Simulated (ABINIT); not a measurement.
# Quasiparticle gap of CdCl2 (P-4m2) in ABINIT, part 2 of 3

Wanted: ground state, empty states, screening and self-energy for CdCl2 (P-4m2).

ABINIT 10.8.3; LDA and many-body steps on it, plane waves. Known limits of the many-body steps: not at the basis limit; d shell near the gap, gap tends to lie low; no spin-orbit coupling; coarse k mesh.

So far. Step 2 (Ground state): The gap is direct, at Γ.

## 3. Bands along the symmetry lines

Level of this step: DFT, LDA, plane waves, norm-conserving pseudopotentials (ABINIT).

The cheap functional maps the bands first; the places of the edges decide which points the dearer methods must see.

Contents of run.abi:

```
acell 3*1.0 Angstrom
rprim 
  4.077075690000 0.000000000000 0.000000000000
  0.000000000000 4.077075690000 0.000000000000
  0.000000000000 0.000000000000 5.346555530000
ntypat 2
znucl 48 17
natom 3
typat 1 2 2
xred 
  0.500000000000 0.500000000000 0.500000000000
  0.000000000000 0.500000000000 0.231148640000
  0.500000000000 0.000000000000 0.768851360000
pp_dirpath "pseudos"
pseudos "Cd.upf, Cl.upf"
ecut 47
iscf -2
irdden 1
kptopt 0
nkpt 75
kpt 
  0.00000000 0.00000000 0.00000000
  0.00000000 0.06250000 0.00000000
  0.00000000 0.12500000 0.00000000
  0.00000000 0.18750000 0.00000000
  0.00000000 0.25000000 0.00000000
  0.00000000 0.31250000 0.00000000
  0.00000000 0.37500000 0.00000000
  0.00000000 0.43750000 0.00000000
  0.00000000 0.50000000 0.00000000
  0.06250000 0.50000000 0.00000000
  0.12500000 0.50000000 0.00000000
  0.18750000 0.50000000 0.00000000
  0.25000000 0.50000000 0.00000000
  0.31250000 0.50000000 0.00000000
  0.37500000 0.50000000 0.00000000
  0.43750000 0.50000000 0.00000000
  0.50000000 0.50000000 0.00000000
  0.43750000 0.43750000 0.00000000
  0.37500000 0.37500000 0.00000000
  0.31250000 0.31250000 0.00000000
  0.25000000 0.25000000 0.00000000
  0.18750000 0.18750000 0.00000000
  0.12500000 0.12500000 0.00000000
  0.06250000 0.06250000 0.00000000
  0.00000000 0.00000000 0.00000000
  0.00000000 0.00000000 0.06250000
  0.00000000 0.00000000 0.12500000
  0.00000000 0.00000000 0.18750000
  0.00000000 0.00000000 0.25000000
  0.00000000 0.00000000 0.31250000
  0.00000000 0.00000000 0.37500000
  0.00000000 0.00000000 0.43750000
  0.00000000 0.00000000 0.50000000
  0.00000000 0.06250000 0.50000000
  0.00000000 0.12500000 0.50000000
  0.00000000 0.18750000 0.50000000
  0.00000000 0.25000000 0.50000000
  0.00000000 0.31250000 0.50000000
  0.00000000 0.37500000 0.50000000
  0.00000000 0.43750000 0.50000000
  0.00000000 0.50000000 0.50000000
  0.06250000 0.50000000 0.50000000
  0.12500000 0.50000000 0.50000000
  0.18750000 0.50000000 0.50000000
  0.25000000 0.50000000 0.50000000
  0.31250000 0.50000000 0.50000000
  0.37500000 0.50000000 0.50000000
  0.43750000 0.50000000 0.50000000
  0.50000000 0.50000000 0.50000000
  0.43750000 0.43750000 0.50000000
  0.37500000 0.37500000 0.50000000
  0.31250000 0.31250000 0.50000000
  0.25000000 0.25000000 0.50000000
  0.18750000 0.18750000 0.50000000
  0.12500000 0.12500000 0.50000000
  0.06250000 0.06250000 0.50000000
  0.00000000 0.00000000 0.50000000
  0.00000000 0.50000000 0.00000000
  0.00000000 0.50000000 0.06250000
  0.00000000 0.50000000 0.12500000
  0.00000000 0.50000000 0.18750000
  0.00000000 0.50000000 0.25000000
  0.00000000 0.50000000 0.31250000
  0.00000000 0.50000000 0.37500000
  0.00000000 0.50000000 0.43750000
  0.00000000 0.50000000 0.50000000
  0.50000000 0.50000000 0.00000000
  0.50000000 0.50000000 0.06250000
  0.50000000 0.50000000 0.12500000
  0.50000000 0.50000000 0.18750000
  0.50000000 0.50000000 0.25000000
  0.50000000 0.50000000 0.31250000
  0.50000000 0.50000000 0.37500000
  0.50000000 0.50000000 0.43750000
  0.50000000 0.50000000 0.50000000
istwfk *1
nband 24
nbdbuf 2
tolwfr 1e-08
nstep 40
prtwf 0
prtvol 0
indata_prefix "in"
outdata_prefix "out"
tmpdata_prefix "tmp"
```

On the command line:

```console
> OMP_NUM_THREADS=1 mpirun -n 4 abinit run.abi > log
```

Numbers of over 12 decimals in the logs are rounded to 6 here.

What it wrote:

```text
.Version 10.8.3 of ABINIT. v10.8.2 released Aug 2026.

 Symmetries : space group P-4 m 2 (#115); Bravais tP (primitive tetrag.)
[... echo of the input left out ...]
== DATASET  1 ==================================================================
-   mpi_nproc: 4, omp_nthreads: 1 (-1 if OMP is not activated)

--- !DatasetInfo
iteration_state: {dtset: 1, }
dimensions: {natom: 3, nkpt: 75, mband: 24, nsppol: 1, nspinor: 1, nspden: 1, mpw: 9276, }
cutoff_energies: {ecut:  47.0, pawecutdg:  -1.0, }
electrons: {nelect:   3.40000000E+01, charge:   0.00000000E+00, occopt:   1.00000000E+00, tsmear:   1.00000000E-02, }

 Real(R)+Recip(G) space primitive vectors, cartesian coordinates (Bohr,Bohr^-1):
 R(1)=  7.7045564  0.0000000  0.0000000  G(1)=  0.1297933  0.0000000  0.0000000
 R(2)=  0.0000000  7.7045564  0.0000000  G(2)=  0.0000000  0.1297933  0.0000000
 R(3)=  0.0000000  0.0000000 10.1035257  G(3)=  0.0000000  0.0000000  0.0989754
 Unit cell volume ucvol=  5.9974720E+02 bohr^3
 Angles (23,13,12)=  9.00000000E+01  9.00000000E+01  9.00000000E+01 degrees

 getcut: wavevector=  0.0000  0.0000  0.0000  ngfft=  48  48  64
         ecut(hartree)=     47.000   => boxcut(ratio)=   2.01874

--- Pseudopotential description ------------------------------------------------
- Cd Generated using ONCVPSP code by D. R. Hamann
- 48.00000  20.00000  180309                  znucl, zion, pspdat
12 -1012 2 -1 1336                            pspcod,pspxc,lmax,lloc,mmax
     nproj     2     2     2
  pspatm : epsatm=   23.37058476
         --- l  ekb(1:nproj) -->
             0   94.865817    3.943170
             1    8.821348    1.309255
             2    2.251838   -0.763126
 pspatm: atomic psp has been read  and splines computed

- Cl Generated using ONCVPSP code by D. R. Hamann
- 17.00000   7.00000  180309                  znucl, zion, pspdat
12 -1012 2 -1 1016                            pspcod,pspxc,lmax,lloc,mmax
     nproj     2     2     2
  pspatm : epsatm=    8.88507506
         --- l  ekb(1:nproj) -->
[...]
pspatm: atomic psp has been read  and splines computed

--------------------------------------------------------------------------------

================================================================================
 prteigrs : about to open file out_EIG
 Non-SCF case, kpt    1 (  0.00000  0.00000  0.00000), residuals and eigenvalues=
  1.58E-09  1.78E-09  2.07E-09  8.46E-09  7.15E-09  9.54E-09  6.23E-09  9.05E-09
  9.03E-09  3.45E-09  2.26E-09  4.25E-09  3.99E-09  8.59E-09  1.81E-09  1.37E-09
  9.02E-09  7.83E-09  4.01E-09  4.85E-09  5.70E-09  4.00E-09  3.22E-08  1.80E-07
 -3.6780E+00 -2.2514E+00 -2.2505E+00 -2.2505E+00 -4.9035E-01 -4.7495E-01
 -2.4296E-01 -2.4296E-01 -2.3437E-01 -2.3127E-01 -2.2602E-01 -9.1284E-02
 -4.8824E-02 -4.8824E-02 -2.9712E-03  5.0863E-04  5.0863E-04  1.0011E-01
[...]
Non-SCF case, kpt    2 (  0.00000  0.06250  0.00000), residuals and eigenvalues=
[...]
Non-SCF case, kpt    3 (  0.00000  0.12500  0.00000), residuals and eigenvalues=
[...]
Non-SCF case, kpt   74 (  0.50000  0.50000  0.43750), residuals and eigenvalues=
[...]
Non-SCF case, kpt   75 (  0.50000  0.50000  0.50000), residuals and eigenvalues=
[...]
-8.0516E-02 -5.2180E-02 -5.2180E-02 -4.0798E-02 -2.5471E-02  2.1790E-01
  2.7062E-01  2.7062E-01  3.6080E-01  3.7373E-01  4.0874E-01  4.0929E-01

--- !ResultsGS
iteration_state: {dtset: 1, }
comment   : Summary of ground state results
lattice_vectors:
- [  7.7045564,   0.0000000,   0.0000000, ]
- [  0.0000000,   7.7045564,   0.0000000, ]
- [  0.0000000,   0.0000000,  10.1035257, ]
lattice_lengths: [   7.70456,    7.70456,   10.10353, ]
lattice_angles: [ 90.000,  90.000,  90.000, ] # degrees, (23, 13, 12)
lattice_volume:   5.9974720E+02
convergence: {deltae:  0.000E+00, res2:  0.000E+00, residm:  9.997E-09, diffor:  0.000E+00, }
etotal    :  -2.08188548E+02
entropy   :   0.00000000E+00
fermie    :   5.08637623E-04
cartesian_stress_tensor: null
pressure_GPa: null
xred      :
- [  5.0000E-01,   5.0000E-01,   5.0000E-01, Cd]
- [  0.0000E+00,   5.0000E-01,   2.3115E-01, Cl]
- [  5.0000E-01,   0.0000E+00,   7.6885E-01, Cl]
cartesian_forces: null
force_length_stats: {min: null, max: null, mean: null, }

 Integrated electronic density in atomic spheres:
 ------------------------------------------------
 Atom  Sphere_radius  Integrated_density
[...]
================================================================================

 ----iterations are completed or convergence reached----

 Mean square residual over all n,k,spin=   54.465E-10; max=  99.970E-10
 reduced coordinates (array xred) for    3 atoms
[...]
0.000000000000      0.500000000000      0.231148640000
       0.500000000000      0.000000000000      0.768851360000

 cartesian coordinates (angstrom) at end:
    1      2.038538     2.038538     2.673278
    2      0.000000     2.038538     1.235849
    3      2.038538     0.000000     4.110706
 length scales=  1.889726125908  1.889726125908  1.889726125908 bohr
              =  1.000000000000  1.000000000000  1.000000000000 angstroms
 prteigrs : about to open file out_EIG
 Eigenvalues (hartree) for nkpt=  75  k points:
 kpt#   1, nband= 24, wtk=  1.00000, kpt=  0.0000  0.0000  0.0000 (reduced coord)
[...]
kpt#   2, nband= 24, wtk=  1.00000, kpt=  0.0000  0.0625  0.0000 (reduced coord)
[...]
kpt#   3, nband= 24, wtk=  1.00000, kpt=  0.0000  0.1250  0.0000 (reduced coord)
[...]
kpt#  74, nband= 24, wtk=  1.00000, kpt=  0.5000  0.5000  0.4375 (reduced coord)
[...]
kpt#  75, nband= 24, wtk=  1.00000, kpt=  0.5000  0.5000  0.5000 (reduced coord)
[...]
-0.22859   -0.22348   -0.22348   -0.12503   -0.08052   -0.05218   -0.05218   -0.04080
  -0.02547    0.21790    0.27062    0.27062    0.36080    0.37373    0.40874    0.40929

== END DATASET(S) ==============================================================
================================================================================

 -outvars: echo values of variables after computation  --------
            nband          24
             nkpt          75
          spgroup         115
 [... the other variables as echoed above ...]

 Calculation completed.
```

The job ended after 84 s (4 MPI ranks of Arm Neoverse V1, shared host; peak memory 0.55 GiB; 5.6 min of CPU time).

This step gave:

```
gap                        : 2.710 eV
k of the valence top       : 0, 0, 0
k of the conduction bottom : 0, 0, 0
least direct gap           : 2.710 eV
```

The gap is 2.710 eV, as in the run before at this level.

The electronic bands at the labelled points (eV, zero at the top of the highest filled band):

```csv
point,band 14,band 15,band 16,band 17,band 18,band 19,band 20,band 21
Γ,-1.34,-0.09,0.00,0.00,2.71,5.74,7.95,9.34
halfway,-1.15,-0.68,-0.43,-0.08,3.77,6.62,7.73,9.45
X,-1.07,-1.07,-0.90,-0.22,4.74,7.14,7.69,9.43
halfway,-1.37,-1.11,-1.09,-0.41,5.19,6.56,7.05,9.00
M,-1.30,-1.20,-1.20,-0.45,5.42,5.99,5.99,9.16
halfway,-1.53,-0.87,-0.64,-0.33,4.52,7.14,7.27,8.94
Γ,-1.34,-0.09,0.00,0.00,2.71,5.74,7.95,9.34
halfway,-1.22,-0.49,-0.14,-0.14,3.39,5.80,8.25,9.41
Z,-1.04,-0.85,-0.33,-0.33,4.19,5.62,8.94,9.37
halfway,-0.94,-0.53,-0.31,-0.28,4.23,6.64,7.95,9.02
R,-0.84,-0.42,-0.27,-0.22,4.03,7.10,8.27,8.58
halfway,-1.79,-0.80,-0.67,-0.40,5.13,7.49,7.70,9.14
A,-1.43,-1.43,-1.12,-0.71,5.92,7.35,7.35,9.80
halfway,-1.29,-1.05,-0.38,-0.22,4.87,7.57,7.84,8.06
Z,-1.04,-0.85,-0.33,-0.33,4.19,5.62,8.94,9.37
jump to X,-1.07,-1.07,-0.90,-0.22,4.74,7.14,7.69,9.43
halfway,-0.87,-0.73,-0.56,-0.22,4.37,7.15,7.96,8.94
R,-0.84,-0.42,-0.27,-0.22,4.03,7.10,8.27,8.58
jump to M,-1.30,-1.20,-1.20,-0.45,5.42,5.99,5.99,9.16
halfway,-1.32,-1.32,-1.23,-0.56,5.67,6.57,6.57,9.43
A,-1.43,-1.43,-1.12,-0.71,5.92,7.35,7.35,9.80
```

## 4. Empty states on the mesh, 2×2×2 mesh, 81 bands

The sums over transitions need many empty states on a uniform mesh; this step solves for them.

Contents of run.abi:

```
acell 3*1.0 Angstrom
rprim 
  4.077075690000 0.000000000000 0.000000000000
  0.000000000000 4.077075690000 0.000000000000
  0.000000000000 0.000000000000 5.346555530000
ntypat 2
znucl 48 17
natom 3
typat 1 2 2
xred 
  0.500000000000 0.500000000000 0.500000000000
  0.000000000000 0.500000000000 0.231148640000
  0.500000000000 0.000000000000 0.768851360000
pp_dirpath "pseudos"
pseudos "Cd.upf, Cl.upf"
ecut 47
ngkpt 2 2 2
nshiftk 1
shiftk 0 0 0
kptopt 1
chksymbreak 0
iscf -2
irdden 1
istwfk *1
nband 81
nbdbuf 6
tolwfr 1e-09
nstep 60
prtvol 0
indata_prefix "in"
outdata_prefix "out"
tmpdata_prefix "tmp"
```

What it wrote:

```text
.Version 10.8.3 of ABINIT. v10.8.2 released Aug 2026.

 Symmetries : space group P-4 m 2 (#115); Bravais tP (primitive tetrag.)
[... echo of the input left out ...]
== DATASET  1 ==================================================================
-   mpi_nproc: 4, omp_nthreads: 1 (-1 if OMP is not activated)

--- !DatasetInfo
iteration_state: {dtset: 1, }
dimensions: {natom: 3, nkpt: 6, mband: 81, nsppol: 1, nspinor: 1, nspden: 1, mpw: 9248, }
cutoff_energies: {ecut:  47.0, pawecutdg:  -1.0, }
electrons: {nelect:   3.40000000E+01, charge:   0.00000000E+00, occopt:   1.00000000E+00, tsmear:   1.00000000E-02, }

 Real(R)+Recip(G) space primitive vectors, cartesian coordinates (Bohr,Bohr^-1):
 R(1)=  7.7045564  0.0000000  0.0000000  G(1)=  0.1297933  0.0000000  0.0000000
 R(2)=  0.0000000  7.7045564  0.0000000  G(2)=  0.0000000  0.1297933  0.0000000
 R(3)=  0.0000000  0.0000000 10.1035257  G(3)=  0.0000000  0.0000000  0.0989754
 Unit cell volume ucvol=  5.9974720E+02 bohr^3
 Angles (23,13,12)=  9.00000000E+01  9.00000000E+01  9.00000000E+01 degrees

 getcut: wavevector=  0.0000  0.0000  0.0000  ngfft=  48  48  64
         ecut(hartree)=     47.000   => boxcut(ratio)=   2.01874

--- Pseudopotential description ------------------------------------------------
- Cd Generated using ONCVPSP code by D. R. Hamann
- 48.00000  20.00000  180309                  znucl, zion, pspdat
12 -1012 2 -1 1336                            pspcod,pspxc,lmax,lloc,mmax
     nproj     2     2     2
  pspatm : epsatm=   23.37058476
         --- l  ekb(1:nproj) -->
             0   94.865817    3.943170
             1    8.821348    1.309255
             2    2.251838   -0.763126
 pspatm: atomic psp has been read  and splines computed

- Cl Generated using ONCVPSP code by D. R. Hamann
- 17.00000   7.00000  180309                  znucl, zion, pspdat
12 -1012 2 -1 1016                            pspcod,pspxc,lmax,lloc,mmax
     nproj     2     2     2
  pspatm : epsatm=    8.88507506
         --- l  ekb(1:nproj) -->
[...]
pspatm: atomic psp has been read  and splines computed

--------------------------------------------------------------------------------

================================================================================
 prteigrs : about to open file out_EIG
 Non-SCF case, kpt    1 (  0.00000  0.00000  0.00000), residuals and eigenvalues=
  4.57E-10  2.62E-10  1.61E-10  3.53E-10  5.43E-10  4.48E-10  4.00E-10  6.33E-10
  7.48E-10  5.20E-10  6.68E-10  7.97E-10  1.49E-10  6.89E-10  1.50E-10  1.32E-10
  2.02E-10  1.14E-10  1.08E-10  8.15E-10  6.01E-10  5.96E-10  9.38E-10  7.84E-10
[...]
1.06E-05
 -3.6780E+00 -2.2514E+00 -2.2505E+00 -2.2505E+00 -4.9035E-01 -4.7495E-01
 -2.4296E-01 -2.4296E-01 -2.3437E-01 -2.3127E-01 -2.2602E-01 -9.1284E-02
 -4.8824E-02 -4.8824E-02 -2.9712E-03  5.0863E-04  5.0863E-04  1.0011E-01
[...]
1.4321E+00  1.4321E+00  1.4332E+00  1.4586E+00  1.4614E+00  1.4712E+00
  1.5628E+00  1.5628E+00  1.5677E+00  1.5721E+00  1.5906E+00  1.5906E+00
[...]
prteigrs : prtvol=0 or 1, do not print more k-points.

--- !ResultsGS
iteration_state: {dtset: 1, }
comment   : Summary of ground state results
lattice_vectors:
- [  7.7045564,   0.0000000,   0.0000000, ]
- [  0.0000000,   7.7045564,   0.0000000, ]
- [  0.0000000,   0.0000000,  10.1035257, ]
lattice_lengths: [   7.70456,    7.70456,   10.10353, ]
lattice_angles: [ 90.000,  90.000,  90.000, ] # degrees, (23, 13, 12)
lattice_volume:   5.9974720E+02
convergence: {deltae:  0.000E+00, res2:  0.000E+00, residm:  9.832E-10, diffor:  0.000E+00, }
etotal    :  -2.08188548E+02
entropy   :   0.00000000E+00
fermie    :   5.08637623E-04
cartesian_stress_tensor: null
pressure_GPa: null
xred      :
- [  5.0000E-01,   5.0000E-01,   5.0000E-01, Cd]
- [  0.0000E+00,   5.0000E-01,   2.3115E-01, Cl]
- [  5.0000E-01,   0.0000E+00,   7.6885E-01, Cl]
cartesian_forces: null
force_length_stats: {min: null, max: null, mean: null, }

 Integrated electronic density in atomic spheres:
 ------------------------------------------------
 Atom  Sphere_radius  Integrated_density
[...]
================================================================================

 ----iterations are completed or convergence reached----

 Mean square residual over all n,k,spin=   43.764E-11; max=  98.319E-11
 reduced coordinates (array xred) for    3 atoms
[...]
0.000000000000      0.500000000000      0.231148640000
       0.500000000000      0.000000000000      0.768851360000

 cartesian coordinates (angstrom) at end:
    1      2.038538     2.038538     2.673278
    2      0.000000     2.038538     1.235849
    3      2.038538     0.000000     4.110706
 length scales=  1.889726125908  1.889726125908  1.889726125908 bohr
              =  1.000000000000  1.000000000000  1.000000000000 angstroms
 prteigrs : about to open file out_EIG
 Eigenvalues (hartree) for nkpt=   6  k points:
 kpt#   1, nband= 81, wtk=  0.12500, kpt=  0.0000  0.0000  0.0000 (reduced coord)
[...]
1.34284    1.41785    1.43209    1.43209    1.43320    1.45858    1.46139    1.47120
   1.56285    1.56285    1.56768    1.57209    1.59056    1.59056    1.60877    1.60984
   1.62285
 prteigrs : prtvol=0 or 1, do not print more k-points.

== END DATASET(S) ==============================================================
================================================================================

 -outvars: echo values of variables after computation  --------
            nband          81
             nkpt           6
          spgroup         115
 [... the other variables as echoed above ...]

 Calculation completed.
```

Elapsed: 56 s, on 4 MPI ranks; peak memory 0.37 GiB; 3.7 min of CPU time.

This step gave:

```yaml
gap: 2.710 eV
k_of_the_valence_top: 0, 0, 0
k_of_the_conduction_bottom: 0, 0, 0
least_direct_gap: 2.710 eV
k_points_computed: 6
lowest_point_of_the_top_converged_band_above_the_valence_top: 39.92 eV
```

On this mesh the gap is 2.710 eV.

(Continued in part 3 of 3.)

[Paths, hosts, dates, memory and timing lines, banners, echoed tables and standing remarks are left out of the program output.]

[Logs are printed without paths, hosts, clocks, repeated set-up lines and the standing remarks that a program may print on its own settings, such as how far it seeks lower states.]

[Runs of the session that timed out or met a known fault of the program may be left out.]

[Hosts, paths, dates, database ids (printed as entryN), source tags and the programs' standing remarks are cut or masked in the printed files.]

[G0W0 gaps are taken among the corrected bands and points alone; a level outside them can change the order at an edge.]

[Where the unnamed code stands beside ABINIT at settings called matched, ABINIT's density can come from a denser mesh and the files from another edition; pairs whose starting gaps differed by over 0.03 eV were left out, so agreement reads better than it is.]
